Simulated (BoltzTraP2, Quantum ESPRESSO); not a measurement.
# TlCl: band edges, effective masses and transport

How do electrons and holes move in TlCl? Find the band edges, their curvature and the transport coefficients against doping.

Main program and level: Quantum ESPRESSO 7.5; DFT LDA, scalar-relativistic, plane waves, GBRV ultrasoft pseudopotentials.

The database entry behind the starting cell differs from later determinations by our own check (0.1 to 0.3 % short, probably kX units), so it need not match the best structure at ambient conditions.

## 1. Starting point

It takes space group Pm-3m (No. 221, cubic). The conventional cell has a = 3.834 Å, b = 3.834 Å, c = 3.834 Å, α = 90.00°, β = 90.00°, γ = 90.00°. Nearest to Tl lie 8 Cl at 3.32 Å. Cl has 8 Tl at 3.32 Å nearest. Farther neighbours and most contacts between anions are not listed.

## 2. A first look on a coarse mesh

A cheap first run: it tells metal from semiconductor and sets the mesh and the occupations of what follows.

probe.in reads:

```
&control
   calculation = 'scf'
   prefix = 'x'
   outdir = './tmp'
   pseudo_dir = './pseudo'
   tprnfor = .true.
   tstress = .true.
   verbosity = 'high'
/
&system
   ibrav = 0
   nat = 2
   ntyp = 2
   ecutwfc = 40.0
   ecutrho = 240.0
   occupations = 'smearing'
   smearing = 'gaussian'
   degauss = 0.01
/
&electrons
   conv_thr = 1.0d-07
   mixing_beta = 0.7
   electron_maxstep = 100
/
ATOMIC_SPECIES
 Tl    204.3800  Tl.upf
 Cl     35.4500  Cl.upf
CELL_PARAMETERS angstrom
     3.834000000    0.000000000    0.000000000
     0.000000000    3.834000000    0.000000000
     0.000000000    0.000000000    3.834000000
ATOMIC_POSITIONS crystal
 Tl     0.000000000   0.000000000   0.000000000
 Cl     0.500000000   0.500000000   0.500000000
K_POINTS automatic
 6 6 6 0 0 0
```

Launch:

```bash
$ OMP_NUM_THREADS=1 mpirun -n 4 pw.x -nk 4 -in probe.in > probe.out
```

The program printed:

```text
Program PWSCF v.7.5

     This program is part of the open-source Quantum ESPRESSO suite
     for quantum simulation of materials; please cite
         "P. Giannozzi et al., J. Phys.:Condens. Matter 21 395502 (2009);
         "P. Giannozzi et al., J. Phys.:Condens. Matter 29 465901 (2017);
         "P. Giannozzi et al., J. Chem. Phys. 152 154105 (2020);
     in publications or presentations arising from this work. More details at

     Message from routine setup:
     using ibrav=0 with symmetry is DISCOURAGED, use correct ibrav instead

     G-vector sticks info
     --------------------
     sticks:   dense  smooth     PW     G-vecs:    dense   smooth      PW
     Sum         997     673    213                23847    13037    2301

     Using Slab Decomposition

     bravais-lattice index     =            0
     lattice parameter (alat)  =       7.2452  a.u.
     unit-cell volume          =     380.3233 (a.u.)^3
     number of atoms/cell      =            2
     number of atomic types    =            2
     number of electrons       =        20.00
     number of Kohn-Sham states=           14
     kinetic-energy cutoff     =      40.0000  Ry
     charge density cutoff     =     240.0000  Ry
     scf convergence threshold =      1.0E-07
     mixing beta               =       0.7000
     number of iterations used =            8  plain     mixing
     Exchange-correlation=  SLA  PZ   NOGX NOGC
                           (   1   1   0   0   0   0   0)

     celldm(1)=   7.245210  celldm(2)=   0.000000  celldm(3)=   0.000000
     celldm(4)=   0.000000  celldm(5)=   0.000000  celldm(6)=   0.000000

     crystal axes: (cart. coord. in units of alat)
               a(1) = (   1.000000   0.000000   0.000000 )
               a(2) = (   0.000000   1.000000   0.000000 )
               a(3) = (   0.000000   0.000000   1.000000 )

     reciprocal axes: (cart. coord. in units 2 pi/alat)
               b(1) = (  1.000000  0.000000  0.000000 )
               b(2) = (  0.000000  1.000000  0.000000 )
               b(3) = (  0.000000  0.000000  1.000000 )

     PseudoPot. # 1 for Tl read from file:
     ./pseudo/Tl.upf
     Pseudo is Ultrasoft + core correction, Zval = 13.0
     Using radial grid of  899 points,  6 beta functions with:
                l(1) =   0
                l(2) =   0
                l(3) =   1
                l(4) =   1
                l(5) =   2
                l(6) =   2
     Q(r) pseudized with  6 coefficients,  rinner =    1.100   1.100   1.100
                                                       1.100   1.100

     PseudoPot. # 2 for Cl read from file:
     ./pseudo/Cl.upf
     Pseudo is Ultrasoft + core correction, Zval =  7.0
     Using radial grid of  909 points,  6 beta functions with:
                l(1) =   0
                l(2) =   0
                l(3) =   1
                l(4) =   1
                l(5) =   2
                l(6) =   2
     Q(r) pseudized with  8 coefficients,  rinner =    1.300   1.300   1.300
                                                       1.300   1.300

     atomic species   valence    mass     pseudopotential
     Tl               13.00   204.38000     Tl( 1.00)
     Cl                7.00    35.45000     Cl( 1.00)

     48 Sym. Ops., with inversion, found

                                    s                        frac. trans.

      isym =  1     identity

 cryst.   s( 1) = (     1          0          0      )
                  (     0          1          0      )
                  (     0          0          1      )

 cart.    s( 1) = (  1.0000000  0.0000000  0.0000000 )
                  (  0.0000000  1.0000000  0.0000000 )
                  (  0.0000000  0.0000000  1.0000000 )

      isym =  2     180 deg rotation - cart. axis [0,0,1]

 cryst.   s( 2) = (    -1          0          0      )
                  (     0         -1          0      )
                  (     0          0          1      )

 cart.    s( 2) = ( -1.0000000  0.0000000  0.0000000 )
                  (  0.0000000 -1.0000000  0.0000000 )
                  (  0.0000000  0.0000000  1.0000000 )

      isym =  3     180 deg rotation - cart. axis [0,1,0]

 cryst.   s( 3) = (    -1          0          0      )
                  (     0          1          0      )
                  (     0          0         -1      )

 cart.    s( 3) = ( -1.0000000  0.0000000  0.0000000 )
                  (  0.0000000  1.0000000  0.0000000 )
                  (  0.0000000  0.0000000 -1.0000000 )

      isym =  4     180 deg rotation - cart. axis [1,0,0]

 cryst.   s( 4) = (     1          0          0      )
                  (     0         -1          0      )
                  (     0          0         -1      )

 cart.    s( 4) = (  1.0000000  0.0000000  0.0000000 )
                  (  0.0000000 -1.0000000  0.0000000 )
                  (  0.0000000  0.0000000 -1.0000000 )

      isym =  5     180 deg rotation - cart. axis [1,1,0]

 cryst.   s( 5) = (     0          1          0      )
[...]
cart.    s( 5) = (  0.0000000  1.0000000  0.0000000 )
[...]
isym =  6     180 deg rotation - cart. axis [1,-1,0]

 cryst.   s( 6) = (     0         -1          0      )
[...]
cart.    s( 6) = (  0.0000000 -1.0000000  0.0000000 )
[...]
isym =  7      90 deg rotation - cart. axis [0,0,-1]

 cryst.   s( 7) = (     0         -1          0      )
[...]
cart.    s( 7) = (  0.0000000  1.0000000  0.0000000 )
[...]
isym =  8      90 deg rotation - cart. axis [0,0,1]

 cryst.   s( 8) = (     0          1          0      )
[...]
cart.    s( 8) = (  0.0000000 -1.0000000  0.0000000 )
[...]
isym =  9     180 deg rotation - cart. axis [1,0,1]

 cryst.   s( 9) = (     0          0          1      )
[...]
cart.    s( 9) = (  0.0000000  0.0000000  1.0000000 )
[...]
isym = 10     180 deg rotation - cart. axis [-1,0,1]

 cryst.   s(10) = (     0          0         -1      )
[...]
cart.    s(10) = (  0.0000000  0.0000000 -1.0000000 )
[...]
isym = 11      90 deg rotation - cart. axis [0,1,0]

 cryst.   s(11) = (     0          0         -1      )
[...]
cart.    s(11) = (  0.0000000  0.0000000  1.0000000 )
[...]
isym = 12      90 deg rotation - cart. axis [0,-1,0]

 cryst.   s(12) = (     0          0          1      )
[...]
1.0000   1.0000   0.0000   0.0000   0.0000   0.0000

          k = 0.0000 0.1667-0.5000 (  1622 PWs)   bands (ev):

    -8.3456  -4.7719  -4.6471  -4.6401  -4.6190  -4.5779  -0.2739   3.3114
     3.9999   4.5560   7.6964  10.7597  11.7457  13.9522

     occupation numbers
     1.0000   1.0000   1.0000   1.0000   1.0000   1.0000   1.0000   1.0000
     1.0000   1.0000   0.0000   0.0000   0.0000   0.0000

          k = 0.0000 0.3333 0.3333 (  1614 PWs)   bands (ev):

    -8.3292  -4.7424  -4.6204  -4.6185  -4.6142  -4.5844   0.2780   2.3673
     3.9825   4.0139   8.8421  10.1041  12.3787  14.2178

     occupation numbers
     1.0000   1.0000   1.0000   1.0000   1.0000   1.0000   1.0000   1.0000
     1.0000   1.0000   0.0000   0.0000   0.0000   0.0000

          k = 0.0000 0.3333-0.5000 (  1622 PWs)   bands (ev):

[...]
occupation numbers
[...]
k = 0.0000-0.5000-0.5000 (  1628 PWs)   bands (ev):

[...]
occupation numbers
[...]
k = 0.1667 0.1667 0.1667 (  1629 PWs)   bands (ev):

[...]
occupation numbers
[...]
k = 0.1667 0.1667 0.3333 (  1636 PWs)   bands (ev):

[...]
occupation numbers
[...]
k = 0.1667 0.1667-0.5000 (  1622 PWs)   bands (ev):

[...]
occupation numbers
[...]
k = 0.1667 0.3333 0.3333 (  1619 PWs)   bands (ev):

[...]
occupation numbers
[...]
k = 0.1667 0.3333-0.5000 (  1626 PWs)   bands (ev):

[...]
occupation numbers
[...]
k = 0.1667-0.5000-0.5000 (  1616 PWs)   bands (ev):

[...]
occupation numbers
[...]
k = 0.3333 0.3333 0.3333 (  1628 PWs)   bands (ev):

    -8.2031  -4.7040  -4.7040  -4.6252  -4.5768  -4.5768   1.0394   2.9845
[...]
occupation numbers
     1.0000   1.0000   1.0000   1.0000   1.0000   1.0000   1.0000   1.0000
[...]
k = 0.3333 0.3333-0.5000 (  1626 PWs)   bands (ev):

    -8.1591  -4.7323  -4.7004  -4.6598  -4.5749  -4.5229   1.4708   2.7806
[...]
occupation numbers
     1.0000   1.0000   1.0000   1.0000   1.0000   1.0000   1.0000   1.0000
     1.0000   1.0000   0.0000   0.0000   0.0000   0.0000

          k = 0.3333-0.5000-0.5000 (  1620 PWs)   bands (ev):

    -8.1129  -4.7281  -4.7281  -4.7142  -4.5484  -4.4921   2.3216   2.7267
     2.7267   3.2577   7.9619   7.9619   8.5029  16.1005

     occupation numbers
     1.0000   1.0000   1.0000   1.0000   1.0000   1.0000   1.0000   1.0000
     1.0000   1.0000   0.0000   0.0000   0.0000   0.0000

          k =-0.5000-0.5000-0.5000 (  1640 PWs)   bands (ev):

    -8.0596  -4.7600  -4.7600  -4.7600  -4.4913  -4.4913   2.7459   3.0403
     3.0403   3.0403   7.3704   7.3704   7.3704  17.6567

     occupation numbers
     1.0000   1.0000   1.0000   1.0000   1.0000   1.0000   1.0000   1.0000
     1.0000   1.0000   0.0000   0.0000   0.0000   0.0000

     the Fermi energy is     6.3221 ev

!    total energy              =    -178.28029511 Ry
     estimated scf accuracy    <          5.3E-09 Ry
     smearing contrib. (-TS)   =      -0.00000000 Ry
     internal energy E=F+TS    =    -178.28029511 Ry

     The total energy is F=E-TS. E is the sum of the following terms:
     one-electron contribution =     -29.59888251 Ry
     hartree contribution      =      28.02139546 Ry
     xc contribution           =     -71.18713615 Ry
     ewald contribution        =    -105.51567191 Ry

     convergence has been achieved in   7 iterations

     negative rho (up, down):  6.566E-02 0.000E+00

     Forces acting on atoms (cartesian axes, Ry/au):

     atom    1 type  1   force =     0.00000000    0.00000000    0.00000000
     atom    2 type  2   force =     0.00000000    0.00000000    0.00000000
     The non-local contrib.  to forces
     atom    1 type  1   force =     0.00000000    0.00000000    0.00000000
     atom    2 type  2   force =     0.00000000    0.00000000    0.00000000
     The ionic contribution  to forces
     atom    1 type  1   force =    -0.00000000   -0.00000000   -0.00000000
     atom    2 type  2   force =     0.00000000    0.00000000    0.00000000
     The local contribution  to forces
     atom    1 type  1   force =    -0.00000000   -0.00000000    0.00000000
     atom    2 type  2   force =     0.00000000    0.00000000    0.00000000
     The core correction contribution to forces
     atom    1 type  1   force =     0.00000000   -0.00000000    0.00000000
     atom    2 type  2   force =     0.00000000    0.00000000   -0.00000000
     The Hubbard contrib.    to forces
     atom    1 type  1   force =     0.00000000    0.00000000    0.00000000
     atom    2 type  2   force =     0.00000000    0.00000000    0.00000000
     The SCF correction term to forces
     atom    1 type  1   force =    -0.00000000   -0.00000000    0.00000000
     atom    2 type  2   force =    -0.00000000   -0.00000000    0.00000000

     Total force =     0.000000     Total SCF correction =     0.000000

     Computing stress (Cartesian axis) and pressure

     negative rho (up, down):  6.566E-02 0.000E+00
          total   stress  (Ry/bohr**3)                   (kbar)     P=      -40.40
  -0.00027464   0.00000000   0.00000000          -40.40        0.00        0.00
   0.00000000  -0.00027464   0.00000000            0.00      -40.40        0.00
   0.00000000   0.00000000  -0.00027464            0.00        0.00      -40.40

     kinetic stress (kbar)   6196.50      0.00      0.00
                                0.00   6196.50      0.00
                                0.00      0.00   6196.50

     local   stress (kbar)   -330.89     -0.00      0.00
                               -0.00   -330.89     -0.00
                                0.00     -0.00   -330.89

     nonloc. stress (kbar)   8162.31      0.00      0.00
                                0.00   8162.31      0.00
                                0.00      0.00   8162.31

     hartree stress (kbar)   3612.79     -0.00     -0.00
                               -0.00   3612.79      0.00
                               -0.00      0.00   3612.79

     exc-cor stress (kbar)  16133.40      0.00      0.00
                                0.00  16133.40      0.00
                                0.00      0.00  16133.40

     corecor stress (kbar) -20210.39      0.00      0.00
                                0.00 -20210.39     -0.00
                                0.00     -0.00 -20210.39

     ewald   stress (kbar) -13604.12      0.00      0.00
                                0.00 -13604.12      0.00
                                0.00      0.00 -13604.12

     hubbard stress (kbar)      0.00      0.00      0.00
                                0.00      0.00      0.00
                                0.00      0.00      0.00

     DFT-D   stress (kbar)      0.00      0.00      0.00
[...]
XDM     stress (kbar)      0.00      0.00      0.00
[...]
dft-nl  stress (kbar)      0.00      0.00      0.00
                                0.00      0.00      0.00
                                0.00      0.00      0.00

     TS-vdW  stress (kbar)      0.00      0.00      0.00
                                0.00      0.00      0.00
                                0.00      0.00      0.00

     MDB     stress (kbar)      0.00      0.00      0.00
                                0.00      0.00      0.00
                                0.00      0.00      0.00

     3D-RISM stress (kbar)      0.00      0.00      0.00
                                0.00      0.00      0.00
                                0.00      0.00      0.00

     Writing all to output data dir ./tmp/x.save/ :
     XML data file, charge density, pseudopotentials, collected wavefunctions

   JOB DONE.
```

Elapsed: 2.7 s, on 4 MPI ranks of Arm Neoverse V2, shared host; peak memory 0.08 GiB; 10 s of CPU time.

Numbers from this step:

```
free energy                  : -2425.6270 eV
energy per atom              : -1212.8135 eV
volume per atom              : 28.18 Å³
pressure                     : -4.04 GPa
gap on the ground-state mesh : 1.865 eV
```

The cell starts stretched (-4.0 GPa), and the mesh shows a gap of 1.86 eV.

(Continued in part 2 of 6.)

[Launcher and loader lines and one remark on files are left out of these logs.]

[Logs are printed without paths, hosts, clocks, repeated set-up lines and the standing remarks that a program may print on its own settings, such as how far it seeks lower states.]

[Hosts, paths, dates, database ids (printed as entryN), source tags and the programs' standing remarks are cut or masked in the printed files.]
